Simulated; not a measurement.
# Starting-point dependence of the GW gap of Cu2O (Cuprite), part 2 of 2

One-shot GW is not self-consistent; how far does the start matter for Cu2O (Cuprite)?

G0W0 on several functionals, plane waves, PAW. Known limits of the many-body steps: not at the basis limit; d shell near the gap, gap tends to lie low; coarse k mesh.

So far. Step 2 (G0W0 on PBE): The gap on the mesh goes from 0.54 eV to 1.34 eV, a correction of +0.80 eV, though a band edge has moved to another state.

The database entry behind the starting cell differs from later determinations by our own check (0.1 to 0.3 % short, probably kX units), so it need not match the best structure at ambient conditions.

In doubt: masses and optical values from hybrid runs of this build are listed as unsure (steps 3, 4), which bears on the screening that GW takes from such a start; one-shot GW on d or f shells is unsure, so the values of those runs are not to be relied on.

## 3. G0W0 on HSE06

The same correction from a different start measures what one shot leaves open.

This step: G0W0 on HSE06, plane waves, PAW.

input.yaml

```yaml
crystal:
  lattice:
    - [4.26, 0.0, 0.0]
    - [0.0, 4.26, 0.0]
    - [0.0, 0.0, 4.26]
  atoms:
    - { symbol: Cu, position: [0.25, 0.25, 0.25] }
    - { symbol: Cu, position: [0.25, 0.75, 0.75] }
    - { symbol: Cu, position: [0.75, 0.75, 0.25] }
    - { symbol: Cu, position: [0.75, 0.25, 0.75] }
    - { symbol: O, position: [0.0, 0.0, 0.0] }
    - { symbol: O, position: [0.5, 0.5, 0.5] }
kpoints:
  mp_grid: { grid: [4, 4, 4] }
hamiltonian:
  xc: hse06
  pseudopotentials: { kind: paw, source: dft }
scf:
  occupations: { method: fixed }
gw:
  n_empty_bands: 459
  ecut_chi: 190.0
  qp_bands: [v2, c2]
  qp_kpoints: band_edges
  screening: { model: contour_deformation }
```

Launch:

```console
dft run input.yaml --threads 4 --pin off --max-ram 138240MiB --backend cuda --events-out ev --progress --plain --runs-dir out --devices 1 --max-vram 26GiB
```

Numbers of over 12 decimals in the logs are rounded to 6 here.

The log of the run:

```text
GPUs: using 1 of 1 available (devices: 1).
[...]
davidson cushion auto → on  (no smearing: the cushion is to keep the highest requested band from converging to the state above it; pin scf.eigensolver.cushion to override)
[...]
GPU FFT provider: cuFFT
GPU libraries: cuBLAS 13.8.2, cuFFT 12.4.0, cuSOLVER 12.3.4
Crystal: 6 atoms, lattice volume = 77.309 Å³
Basis set: ecut = 930 eV, 4945 PW (Γ)
Bands: 53, of which v1, the nominal top of the filled ones, is band 44 counted from 1 (43 counted from 0)
Symmetry: 48 space group operations
[...]
k-points: 10 of 64
[...]
GPU buffer pool allocated for 110592 grid points (all kernels)
[...]
SCF iter   1: F=—  HF=-27632.950835 eV  |F-HF|=—  |Δ(HF+E_count)|=         —  Δρ=6.23e-2  dr2=1.65e0  ethr=1.00e-1  ⟨swp⟩=7.7  Hψ=1559  notcnv=0
[...]
SCF iter   7: F=-27632.806841 eV  HF=-27632.806844 eV  |F-HF|=3.68e-6  |Δ(HF+E_count)|=   1.41e-5  Δρ=1.02e-4  dr2=5.21e-6  ethr=3.85e-8  ⟨swp⟩=4.1  Hψ=1867  notcnv=0
SCF 1 stopped early in 7 iterations: F = -27632.806841 eV  dr2 = 5.21e-6
[...]
GPU FFT provider: cuFFT
GPU libraries: cuBLAS 13.8.2, cuFFT 12.4.0, cuSOLVER 12.3.4
[...]
GPU buffer pool allocated for 110592 grid points (all kernels)
[...]
Free energy (F): -27628.890351 eV
Frozen-core exchange: fock
[...]
Internal energy: -27628.890351 eV  (E = F + TS)
E sigma→0 (E₀):  -27628.890351 eV
Fermi energy:    10.185707 eV
[...]
--- Band table (eV; the first three rows and the last of 10) ---
  k-point 0: bands = [... 40 lower, 7.9205, 10.1857, 10.1857, 10.1857, 12.1960, 12.6718, 12.6718, 20.2641]
  k-point 1: bands = [... 40 lower, 8.0040, 8.7157, 10.0540, 10.0540, 12.7656, 13.5916, 14.1225, 18.7893]
  k-point 2: bands = [... 40 lower, 8.4500, 8.4500, 9.8637, 9.8637, 14.0011, 14.0011, 15.8183, 15.8183]
  k-point 9: bands = [... 40 lower, 9.2760, 9.4140, 9.4140, 9.4140, 14.0031, 14.0031, 14.0031, 16.9740]
  guard bands above this table: 5 of the run's 53 bands. The solve was not asked for them (output.publish_guard_bands: true or output.eigenvalues: true publishes all)
[...]
0    43     10.1857   -40.3409     5.4554   -35.4257  0.7182    10.7208    10.7259  root
     0    44     10.1857   -40.3409     5.4554   -35.4257  0.7182    10.7208    10.7259  root
     0    45     12.1960   -28.1573    -2.0740   -31.0357  0.7424    13.0083    13.0004  root
     0    46     12.6718    -6.3352    -3.5570    -9.8330  0.8152    12.6126    12.6125  root
     1    43     10.0540   -39.9936     5.3937   -35.1304  0.7160    10.5795    10.5845  root
     1    44     10.0540   -39.9936     5.3937   -35.1304  0.7160    10.5795    10.5845  root
     1    45     12.7656   -25.8602    -2.4404   -29.0113  0.7455    13.4832    13.4763  root
     1    46     13.5916    -8.2589    -3.4687   -11.7392  0.8064    13.6032    13.6032  root
[...]
9    43      9.4140   -40.1538     6.0007   -34.6904  0.7094     9.9455     9.9514  root
     9    44      9.4140   -40.1538     6.0007   -34.6904  0.7094     9.9455     9.9514  root
     9    45     14.0031    -8.5220    -3.7394   -12.3314  0.7958    14.0732    14.0731  root
     9    46     14.0031    -8.5220    -3.7394   -12.3314  0.7958    14.0732    14.0731  root
```

Elapsed: 67 s, on 1 × NVIDIA H100 80GB HBM3 (shared by 3 runs) with 4 threads of AMD EPYC 7R13 (Zen 3), shared host; peak memory 2.7 GiB; 1.8 min of CPU time.

Numbers from this step:

- bands summed: 503
- RPA ε∞ on this mesh (eigenvalues): 5.742, 5.742, 5.742
- plane waves in the screening matrix: 461
- q-points in the mesh: 64
- G0W0 gap on the mesh: 1.887 eV
- k of the valence top: 0, 0, 0
- k of the conduction bottom: 0, 0, 0
- starting gap on the mesh: 2.010 eV
- Z at the valence top: 0.7182
- Z at the conduction bottom: 0.8152
- least direct G0W0 gap on the computed points: 1.887 eV

Against the run with 4×4×4 mesh, 459 empty bands, screening to 190 eV, hard PAW files on PBE, the gap moves by +0.55 eV, while the start moved by +1.47 eV.

## 4. G0W0 on PBE0

This step: G0W0 on PBE0, plane waves, PAW.

Edit input.yaml of step 3 so:

```diff
@@ -15,3 +15,3 @@
 hamiltonian:
-  xc: hse06
+  xc: pbe0
   pseudopotentials: { kind: paw, source: dft }
```

The log of the run:

```text
GPUs: using 1 of 1 available (devices: 1).
[...]
GPU FFT provider: cuFFT
GPU libraries: cuBLAS 13.8.2, cuFFT 12.4.0, cuSOLVER 12.3.4
Crystal: 6 atoms, lattice volume = 77.309 Å³
Basis set: ecut = 930 eV, 4945 PW (Γ)
Bands: 53, of which v1, the nominal top of the filled ones, is band 44 counted from 1 (43 counted from 0)
Symmetry: 48 space group operations
[...]
k-points: 10 of 64
[...]
1    45     13.1410   -25.8357    -2.3431   -28.6105  0.7645    13.5746    13.5727  root
     1    46     13.9130    -8.2167    -3.3844   -11.3869  0.8216    13.6991    13.6987  root
[...]
9    43      9.0184   -40.1472     5.8345   -35.0551  0.7300     9.7520     9.7608  root
     9    44      9.0184   -40.1472     5.8345   -35.0551  0.7300     9.7520     9.7608  root
     9    45     14.3400    -8.5157    -3.6368   -11.9935  0.8114    14.1812    14.1809  root
     9    46     14.3400    -8.5157    -3.6368   -11.9935  0.8114    14.1812    14.1809  root
[key lines of the parts left out:]
Free energy (F): -27629.489880 eV
Fermi energy:    9.806667 eV
```

Wall time 65 s (1 × NVIDIA H100 80GB HBM3 (shared by 3 runs) with 4 threads); peak memory 2.7 GiB; 1.9 min of CPU time.

This step gave:

| Property | Result |
| --- | --- |
| bands summed | 503 |
| RPA ε∞ on this mesh (eigenvalues) | 5.100, 5.100, 5.100 |
| plane waves in the screening matrix | 461 |
| G0W0 gap on the mesh | 2.149 eV |
| k of the valence top | 0, 0, 0 |
| k of the conduction bottom | 0, 0, 0 |
| starting gap on the mesh | 2.763 eV |
| least direct G0W0 gap on the computed points | 2.149 eV |

Against the run with 4×4×4 mesh, 459 empty bands, screening to 190 eV, hard PAW files on HSE06, the gap moves by +0.26 eV, while the start moved by +0.75 eV.

## 5. The starts together

All on the 4×4×4 mesh with 459 empty bands and screening to 190 eV. Times are wall times on 1 × NVIDIA H100 80GB HBM3 (shared by 3 runs) with 4 threads of AMD EPYC 7R13 (Zen 3), shared host, good to a factor of about two.

```
start  starting gap (eV)  shift (eV)  G0W0 gap (eV)  RPA ε∞ (harmonic mean)  Z (valence, conduction)  time
  PBE               0.54       +0.80           1.34                   11.32               0.66, 0.77  22 s
HSE06               2.01       −0.12           1.89                    5.74               0.72, 0.82  67 s
 PBE0               2.76       −0.61           2.15                    5.10               0.74, 0.83  65 s
```

How the two edges are built up, in eV (the quasiparticle level is the starting level plus Σx plus Σc less Vxc):

```
  run               edge  start      Σx     Σc     Vxc     Z     QP
  PBE        valence top  11.23  -41.10   6.33  -34.52  0.66  10.97
  PBE  conduction bottom  12.43   -6.88  -3.54  -10.30  0.77  12.31
HSE06        valence top  10.19  -40.34   5.46  -35.43  0.72  10.73
HSE06  conduction bottom  12.67   -6.34  -3.56   -9.83  0.82  12.61
 PBE0        valence top   9.81  -40.31   5.31  -35.75  0.74  10.55
 PBE0  conduction bottom  12.97   -6.33  -3.48   -9.53  0.83  12.70
```

For a hybrid start, Vxc holds its share of exact exchange. Where G0W0 reorders the edges (PBE, HSE06 and PBE0), the two states listed lie further apart at the start than the starting gap.

## 6. Summary of results

* G0W0@PBE: 1.34 eV (start 0.54 eV)
* G0W0@HSE06: 1.89 eV (start 2.01 eV)
* G0W0@PBE0: 2.15 eV (start 2.76 eV)
* known limits: not at the basis limit; d shell near the gap, gap tends to lie low; coarse k mesh

In words: The starting gaps span 2.22 eV and the G0W0 gaps 0.81 eV. Between PBE and PBE0, 0.81 eV of the 2.22 eV survives, 36 %. PBE0 screens less than PBE (ε∞ 5.10 against 11.32). Of the 0.81 eV by which its G0W0 gap is higher, the correlation part gives +1.08 eV, and exchange with the one-particle terms, which follow the orbitals, −0.27 eV. On HSE06 and PBE0 the correction is negative: that start lies above its own G0W0 value. The smallest correction, −0.12 eV, is on HSE06, the start nearest to reproducing itself. Bands and cutoff are finite, so the gap is not at the basis limit. The miss can reach some tenths of an eV and take either sign; the mesh is an error of its own. The 4×4×4 mesh is coarse for this cell (its supercell is 17 Å along the shortest edge). The RPA ε∞ on it, from the PBE start, is 11.32; such meshes misread the long-range screening, most where the gap is narrow. The program warns that the mesh is coarse for exact exchange, which bears on the hybrid start's gap. A d shell, filled or nearly so, lies near the gap. One-shot GW converges very slowly in bands there, not always from below, and on a semilocal start the gap tends to come out low; starts rich in exact exchange can overshoot instead.

[Paths, hosts, dates, memory and timing lines, banners, echoed tables and standing remarks are left out of the program output.]

[Logs are printed without paths, hosts, clocks, repeated set-up lines and the standing remarks that a program may print on its own settings, such as how far it seeks lower states.]

[Runs of the session that timed out or met a known fault of the program may be left out.]

[Cells called generated may have been cut or substituted from an entry of the Crystallography Open Database or the Materials Project.]

[Hosts, paths, dates, database ids (printed as entryN), source tags and the programs' standing remarks are cut or masked in the printed files.]
